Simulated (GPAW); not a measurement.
## CaF2 (Fm-3m): refractive index against wavelength

The refractive index of CaF2 (Fm-3m) below the direct gap (7.53 eV on the mesh) is read from one computed spectrum, n = √(Re ε).

Symmetry: Fm-3m, No. 225, cubic system. Conventional cell: a = 5.462 Å, b = 5.462 Å, c = 5.462 Å, α = 90.00°, β = 90.00°, γ = 90.00°. Around Ca on site a lie 8 F at 2.37 Å. F on site c has 4 Ca at 2.37 Å as nearest neighbours.

Method: GPAW 26.7.0, PBE, RPA, k-mesh 11×11×11, local fields up to 60 eV, Lorentzian half width 0.15 eV.

Launch of the response step: `OMP_NUM_THREADS=1 python df.py`. The run took 61 s, its band step included, on 1 thread of Arm Neoverse V1, on a shared host.

```tsv
wavelength (nm)	photon energy E (eV)	n
532	2.331	1.4899
450	2.755	1.4957
405	3.061	1.5006
365	3.397	1.5068
308	4.025	1.5210
266	4.661	1.5396
248	4.999	?
```

In the single-oscillator model n² − 1 = E₀E_d/(E₀² − E²), so 1/(n² − 1) = E₀/E_d − E²/(E₀E_d) is linear in E².

Working, on the rows shown:

| x = E² (eV²) | y = 1/(n² − 1) |
| --- | --- |
| 5.43137 | 0.819805 |
| 7.59115 | 0.80833 |
| 9.37179 | 0.798849 |
| 11.5384 | 0.787125 |
| 16.2043 | 0.761359 |
| 21.7255 | 0.729731 |

Means: x̄ = 11.977, ȳ = 0.7842. Σ(x − x̄)(y − ȳ) = -1.006, Σ(x − x̄)² = 182. Slope = -1.006 / 182 = -0.005528; intercept = ȳ − slope · x̄ = 0.85041. Turned back into n, the line misses the rows shown by at most 0.00035.

Question: What does the fit predict for the withheld row, and how well does it do?

Answer: At x = 24.994 the line gives y = 0.71225, that is 1.5505. The run gave 1.5517, so the extrapolation is off by 0.0012, 2.0 % of the range in the table.

Refitted with all rows, the slope is -0.005593 and the intercept 0.85103. These give E₀ = √(intercept/−slope) = 12.34 eV and E_d = E₀/intercept = 14.5 eV; E₀ is 1.6 times the direct gap. The electronic limit at long wavelengths, without lattice vibrations, is n = √(1 + 1/intercept) = 1.475. Excitons are left out; PBE gaps are as a rule too small. The values come from a sum over the points of one k-mesh and carry its error, which grows as the direct gap shrinks. This version of GPAW has incomplete matrix elements in the optical limit, which can lower ε − 1 by up to a tenth where first-row anions or d states rule.

[Logs are printed without paths, hosts, clocks, repeated set-up lines and the standing remarks that a program may print on its own settings, such as how far it seeks lower states.]
